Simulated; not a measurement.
## TaTeP (model structure): what the settings do to the optical spectrum

Aim: to see which settings the spectrum of TaTeP (model structure) depends on, and what each costs. The cell was made here by substitution or stacking, whether or not such a phase is known.

Program: an electronic-structure code. Level of theory: DFT, PBE, plane-wave PAW, default files, scalar-relativistic, independent-particle optical response without local fields. Results are calculated unless marked as measured.

Report form: the programs' logs are mostly left out.

**1. The starting structure**

The cell holds 6 atoms: 2 Ta, 2 Te and 2 P. Cell: a = 3.879 Å, b = 3.879 Å, c = 36.220 Å, α = 90.0°, β = 90.0°, γ = 90.0°. All N replaced by P in a single layer of TaTeN. Vacuum lies along c. The height across the vacuum is the one that the program set for its solve, not the one typed.

**2. Relaxation**

Spectra hang on bond lengths, so the cell is first brought to its minimum.

This step: DFT, PBE, plane-wave PAW, default files, scalar-relativistic, relaxation.

Input file input.yaml:

```yaml
crystal:
  lattice:
    - [3.87880403, 0.0, 0.0]
    - [0.0, 3.87880403, 0.0]
    - [0.0, 0.0, 21.72112395]
  atoms:
    - { symbol: Ta, position: [0.0, 0.0, 0.44567957] }
    - { symbol: Ta, position: [0.5, 0.5, 0.55432043] }
    - { symbol: Te, position: [0.5, 0.5, 0.35704672] }
    - { symbol: Te, position: [0.0, 0.0, 0.64295328] }
    - { symbol: P, position: [0.5, 0.0, 0.5] }
    - { symbol: P, position: [0.0, 0.5, 0.5] }
  periodic: [true, true, false]
kpoints:
  mp_grid: { grid: [7, 7, 1] }
scf:
  occupations: { method: fermi_dirac, width: 0.05 }
hamiltonian:
  xc: pbe
  pseudopotentials: { kind: paw }
output:
  forces: true
  stress: true
relax:
  f_tol: 0.02
  max_steps: 50
  cell: {}
```

The run is started by

```sh
$ dft run input.yaml --threads 4 --pin off --max-ram 8192MiB --backend cpu --events-out ev --progress --plain --runs-dir out
```

Elapsed: 45 s, on 4 threads of Arm Neoverse V1, shared host; peak memory 1 GiB.

With the open boundary the program solves in a cell lengthened to 36.2 Å along the normal; volumes below are of that cell.

Relaxation path:

```
step  energy less that of the first step (eV)  largest force component (eV/Å)  volume (Å³)
   1                                   0.0000                          8.9626       544.94
   2                                  -2.9300                          4.9601       550.01
   3                                  -4.3790                          2.1273       540.16
   4                                  -4.9448                          1.0348       509.17
   5                                  -5.1706                          0.6924       489.86
   6                                  -5.2781                          0.3889       469.48
   7                                  -5.2941                          0.0838       465.42
   8                                  -5.2949                          0.0280       465.76
   9                                  -5.2950                          0.0003       465.50
 10*                                  -5.2926                          0.0004       465.50
```

Relaxation steps marked * repeat the geometry before them on a plane-wave basis chosen anew for their cell, so energy and pressure can jump there.

The run keeps the 16 symmetry operations that it works with, so distortions that break them were not tested.

```
cell as run  before  after  change
      a (Å)   3.879  3.585  -7.6 %
      b (Å)   3.879  3.585  -7.6 %
```

The atoms that moved most (Å, along periodic axes as changes of fractional coordinates times the final cell, across vacuum about the mean position):

```
atom     dx     dy      dz  length
 Ta2  0.000  0.000   0.610   0.610
 Ta1  0.000  0.000  -0.610   0.610
 Te4  0.000  0.000   0.194   0.194
 Te3  0.000  0.000  -0.194   0.194
```

Final coordinates:

```cif
data_structure
_symmetry_space_group_name_H-M 'P 1'
_symmetry_Int_Tables_number 1
_cell_length_a 3.5850
_cell_length_b 3.5850
_cell_length_c 36.2204
_cell_angle_alpha 90.000
_cell_angle_beta 90.000
_cell_angle_gamma 90.000
_cell_volume 465.50
loop_
_atom_site_label
_atom_site_type_symbol
_atom_site_fract_x
_atom_site_fract_y
_atom_site_fract_z
_atom_site_occupancy
Ta1 Ta 0.00000 0.00000 0.25044 1
Ta2 Ta 0.50000 0.50000 0.34925 1
Te3 Te 0.50000 0.50000 0.20875 1
Te4 Te 0.00000 0.00000 0.39094 1
P5 P 0.50000 0.00000 0.29985 1
P6 P 0.00000 0.50000 0.29985 1
```

The relaxation ends with a largest force component of 3.8e-4 eV/Å.

**3. Spectrum**

The spectrum is a sum over vertical transitions between filled and empty bands at the fixed density, so many empty bands are needed.

This step: DFT, PBE, plane-wave PAW, default files, scalar-relativistic, independent-particle optical response without local fields.

Input file input.yaml:

```yaml
crystal:
  lattice:
    - [3.5849624957, 0.0, 0.0]
    - [0.0, 3.5849624957, 0.0]
    - [0.0, 0.0, 21.6]
  atoms:
    - { symbol: Ta, position: [0.0, 0.0, 0.4171519998] }
    - { symbol: Ta, position: [0.5, 0.5, 0.5828480002] }
    - { symbol: Te, position: [0.5, 0.5, 0.3472436304] }
    - { symbol: Te, position: [0.0, 0.0, 0.6527563696] }
    - { symbol: P, position: [0.5, 0.0, 0.5] }
    - { symbol: P, position: [0.0, 0.5, 0.5] }
kpoints:
  mp_grid: { grid: [10, 10, 1] }
scf:
  occupations: { method: fermi_dirac, width: 0.1 }
hamiltonian:
  xc: pbe
  pseudopotentials: { kind: paw }
output:
  optics:
    e_range: [0, 12]
    de: 0.05
    sigma: 0.1
    drude_damping: 0.03
    nscf_kmesh: { grid: [14, 14, 1] }
    bands: { spectra_wanted_up_to: 12 }
```

Elapsed: 92 s, on 4 threads; peak memory 1.9 GiB; 6 min of CPU time.

Read-outs, printed or worked out from the files:

* strongest absorbance peak: 4.984 eV
* peak absorbance: 29.42 %
* bands summed: 103
* spectra valid up to: 18.99 eV
* program's estimate of the k-sum error in Im epsilon: 0.74 %
* electrons in the f-sum: 47.08

The absorbance of the free sheet, E ∥ x or y has structure finer than the step of the table below, so its rows give means over 0.25 eV, whole bins alone (the curve runs from 0.3 to 12 eV). Peaks (eV: height): 0.850: 23.5, 1.750: 13.9, 5.000: 29.4.

Absorbance of the free sheet, E ∥ x or y against photon energy; means over each step:

photon energy (eV), absorbance of the free sheet, E ∥ x or y (%) and a bar from the least value:
```
     0.50        5.9 
     0.75       17.2 ###############
     1.00       15.5 #############
     1.25        9.8 #####
     1.50       10.9 #######
     1.75       13.3 ##########
     2.00        9.8 #####
     2.25        9.2 ####
     2.50       11.6 #######
     2.75       12.6 #########
     3.00       16.8 ##############
     3.25       18.5 #################
     3.50       18.1 ################
     3.75       19.8 ##################
     4.00       20.9 ####################
     4.25       23.3 #######################
     4.50       27.0 ############################
     4.75       27.2 ############################
     5.00       28.9 ##############################
     5.25       27.6 ############################
     5.50       26.2 ###########################
     5.75       26.8 ###########################
     6.00       25.0 #########################
     6.25       22.3 #####################
     6.50       23.9 #######################
     6.75       22.2 #####################
     7.00       21.5 ####################
     7.25       20.6 ###################
     7.50       19.4 ##################
     7.75       15.7 #############
     8.00       14.5 ###########
     8.25       14.0 ###########
     8.50       14.6 ###########
     8.75       13.1 #########
     9.00       11.7 ########
     9.25       10.6 ######
     9.50       10.1 #####
     9.75        9.8 #####
    10.00       10.1 #####
    10.25        9.4 #####
    10.50        9.7 #####
    10.75        9.6 #####
    11.00        7.8 ##
    11.25        6.9 #
    11.50        6.7 #
    11.75        6.9 #
```

**4. Functional r2SCAN**

The geometry of step 3 again, with the functional and the cutoff changed.

One rung up from the GGA: a meta-GGA.

This step: DFT, r2SCAN, plane-wave PAW, default files, scalar-relativistic, independent-particle optical response without local fields.

Edit input.yaml of step 3 so:

```diff
@@ -17,3 +17,3 @@
 hamiltonian:
-  xc: pbe
+  xc: r2scan
   pseudopotentials: { kind: paw }
```

Total energies of two functionals don't compare. The cutoff isn't typed and follows the default for these files.

The job ended after 3.3 min (4 threads; peak memory 2.3 GiB; 13 min of CPU time).

This step gave:

| Property | Result |
| --- | --- |
| strongest absorbance peak | 5.229 eV |
| peak absorbance | 28.92 % |
| spectra valid up to | 19.68 eV |
| program's estimate of the k-sum error in Im epsilon | 0.79 % |
| electrons in the f-sum | 49.26 |

The absorbance of the free sheet has structure finer than the step of the table below, so its rows give means over 0.5 eV, whole bins alone (the curve runs from 0.3 to 12 eV). Peaks (eV: height): base run 0.85: 23.5, 1.75: 13.9, 5.00: 29.4; functional r2SCAN 0.85: 24.4, 1.85: 13.1, 5.25: 28.9, 7.00: 25.3.

The runs together. Table of absorbance of the free sheet by photon energy; means over each step:

```
photon energy (eV)  base run (%)  functional r2SCAN (%)
               1.0          15.9                   16.2
               1.5          11.1                   10.2
               2.0          10.4                   10.4
               2.5          11.1                   9.24
               3.0          16.5                   12.8
               3.5          18.5                   17.1
               4.0          21.2                   18.6
               4.5          26.1                   21.8
               5.0          28.3                   27.2
               5.5          26.5                   27.1
               6.0          24.8                   26.9
               6.5          23.4                   23.0
               7.0          21.3                   23.5
               7.5          18.9                   21.6
               8.0          14.5                   20.0
               8.5          14.2                   15.3
               9.0          11.7                   14.4
               9.5          10.0                   12.9
              10.0          9.90                   10.9
              10.5          9.69                   10.4
              11.0          7.89                   9.92
              11.5          6.77                   9.06
```

The strongest peak goes from 4.98 to 5.23 eV, at 2.2 times the base run's time.

**5. Line width, 0.2 eV**

The broadening is typed; it stands in for lifetimes and for the finite mesh, and it sets peak heights.

This step: DFT, PBE, plane-wave PAW, default files, scalar-relativistic, independent-particle optical response without local fields.

Edit input.yaml of step 4 so:

```diff
@@ -17,3 +17,3 @@
 hamiltonian:
-  xc: r2scan
+  xc: pbe
   pseudopotentials: { kind: paw }
@@ -23,3 +23,3 @@
     de: 0.05
-    sigma: 0.1
+    sigma: 0.2
     drude_damping: 0.03
```

The job ended after 93 s (4 threads; peak memory 1.8 GiB; 6.1 min of CPU time).

Read-outs, printed or worked out from the files:

* strongest absorbance peak: 4.992 eV
* peak absorbance: 28.62 %
* bands summed: 105
* spectra valid up to: 18.92 eV
* program's estimate of the k-sum error in Im epsilon: 0.34 %
* electrons in the f-sum: 47.41

The absorbance of the free sheet has structure finer than the step of the table below, so its rows give means over 0.25 eV, whole bins alone (the curve runs from 0.3 to 12 eV). Peaks (eV: height): base run 0.850: 23.5, 1.750: 13.9, 5.000: 29.4; line width, 0.2 eV 0.850: 18.7, 1.750: 12.9, 5.000: 28.6.

The runs together. The absorbance of the free sheet by photon energy; means over each step:

```
photon energy (eV)  base run (%)  line width, 0.2 eV (%)
              0.50          5.91                    6.72
              0.75          17.2                    15.3
              1.00          15.5                    16.2
              1.25          9.82                    10.9
              1.50          10.9                    11.1
              1.75          13.3                    12.6
              2.00          9.83                    10.4
              2.25          9.19                    9.61
              2.50          11.6                    11.3
              2.75          12.6                    13.1
              3.00          16.8                    16.5
              3.25          18.5                    18.3
              3.50          18.1                    18.4
              3.75          19.8                    19.7
              4.00          20.9                    21.2
              4.25          23.3                    23.6
              4.50          27.0                    26.4
              4.75          27.2                    27.5
              5.00          28.9                    28.5
              5.25          27.6                    27.6
              5.50          26.2                    26.5
              5.75          26.8                    26.6
              6.00          25.0                    25.0
              6.25          22.3                    22.9
              6.50          23.9                    23.5
              6.75          22.2                    22.4
              7.00          21.5                    21.4
              7.25          20.6                    20.7
              7.50          19.4                    19.1
              7.75          15.7                    16.2
              8.00          14.5                    14.5
              8.25          14.0                    14.2
              8.50          14.6                    14.3
              8.75          13.1                    13.2
              9.00          11.7                    11.8
              9.25          10.6                    10.7
              9.50          10.1                    10.1
              9.75          9.77                    9.89
             10.00          10.1                    9.95
             10.25          9.37                    9.49
             10.50          9.67                    9.66
             10.75          9.63                    9.40
             11.00          7.75                    7.90
             11.25          6.93                    7.01
             11.50          6.69                    6.76
             11.75          6.92                    6.89
```

The strongest peak hardly moves (4.984 to 4.992 eV), at about the same cost.

**6. Sum at the mesh points, 13×13×1**

Without k·p interpolation the sum runs over the mesh points alone, as most programs do it; it is cheaper and noisier.

Edit input.yaml of step 5 so:

```diff
@@ -23,5 +23,6 @@
     de: 0.05
-    sigma: 0.2
+    sigma: 0.1
     drude_damping: 0.03
-    nscf_kmesh: { grid: [14, 14, 1] }
+    nscf_kmesh: { grid: [13, 13, 1] }
+    kdotp_interpolation: "off"
     bands: { spectra_wanted_up_to: 12 }
```

Elapsed: 39 s, on 4 threads; peak memory 1.3 GiB; 2.5 min of CPU time.

Numbers from this step:

* bands summed: 103
* spectra valid up to: 19.05 eV
* electrons in the f-sum: 46.87

The sum runs over mesh points 0.13 Å⁻¹ apart with no interpolation, so peaks are partly noise of the mesh, and the Drude plasma energy, a sum over the Fermi surface, isn't converged.

The absorbance of the free sheet has structure finer than the step of the table below, so its rows give means over 0.25 eV, whole bins alone (the curve runs from 0.3 to 12 eV). Peaks (eV: height): base run 0.850: 23.5, 1.750: 13.9, 5.000: 29.4; sum at the mesh points, 13×13×1 0.850: 24.6, 1.750: 17.3, 3.250: 21.8, 5.100: 29.9, 5.600: 29.7, 5.950: 27.5, 6.900: 24.5.

The runs together. Absorbance of the free sheet against photon energy; means over each step:

```
photon energy (eV)  base run (%)  sum at the mesh points, 13×13×1 (%)
              0.50          5.91                                 3.69
              0.75          17.2                                 16.6
              1.00          15.5                                 15.6
              1.25          9.82                                 9.87
              1.50          10.9                                 9.65
              1.75          13.3                                 14.6
              2.00          9.83                                 8.89
              2.25          9.19                                 10.3
              2.50          11.6                                 10.8
              2.75          12.6                                 11.7
              3.00          16.8                                 17.2
              3.25          18.5                                 19.4
              3.50          18.1                                 17.8
              3.75          19.8                                 19.3
              4.00          20.9                                 20.2
              4.25          23.3                                 24.7
              4.50          27.0                                 25.9
              4.75          27.2                                 28.1
              5.00          28.9                                 28.2
              5.25          27.6                                 27.2
              5.50          26.2                                 27.5
              5.75          26.8                                 25.7
              6.00          25.0                                 25.6
              6.25          22.3                                 22.6
              6.50          23.9                                 23.0
              6.75          22.2                                 21.4
              7.00          21.5                                 23.8
              7.25          20.6                                 19.2
              7.50          19.4                                 19.4
              7.75          15.7                                 15.2
              8.00          14.5                                 14.9
              8.25          14.0                                 14.7
              8.50          14.6                                 13.8
              8.75          13.1                                 14.4
              9.00          11.7                                 10.8
              9.25          10.6                                 10.0
              9.50          10.1                                 10.1
              9.75          9.77                                 9.66
             10.00          10.1                                 10.9
             10.25          9.37                                 9.57
             10.50          9.67                                 8.93
             10.75          9.63                                 9.64
             11.00          7.75                                 7.60
             11.25          6.93                                 7.77
             11.50          6.69                                 6.03
             11.75          6.92                                 7.21
```

(Part 1 of 2 ends here.)

[Logs are printed without paths, hosts, clocks, repeated set-up lines and the standing remarks that a program may print on its own settings, such as how far it seeks lower states.]

[Hosts, paths, dates, database ids (printed as entryN), source tags and the programs' standing remarks are cut or masked in the printed files.]
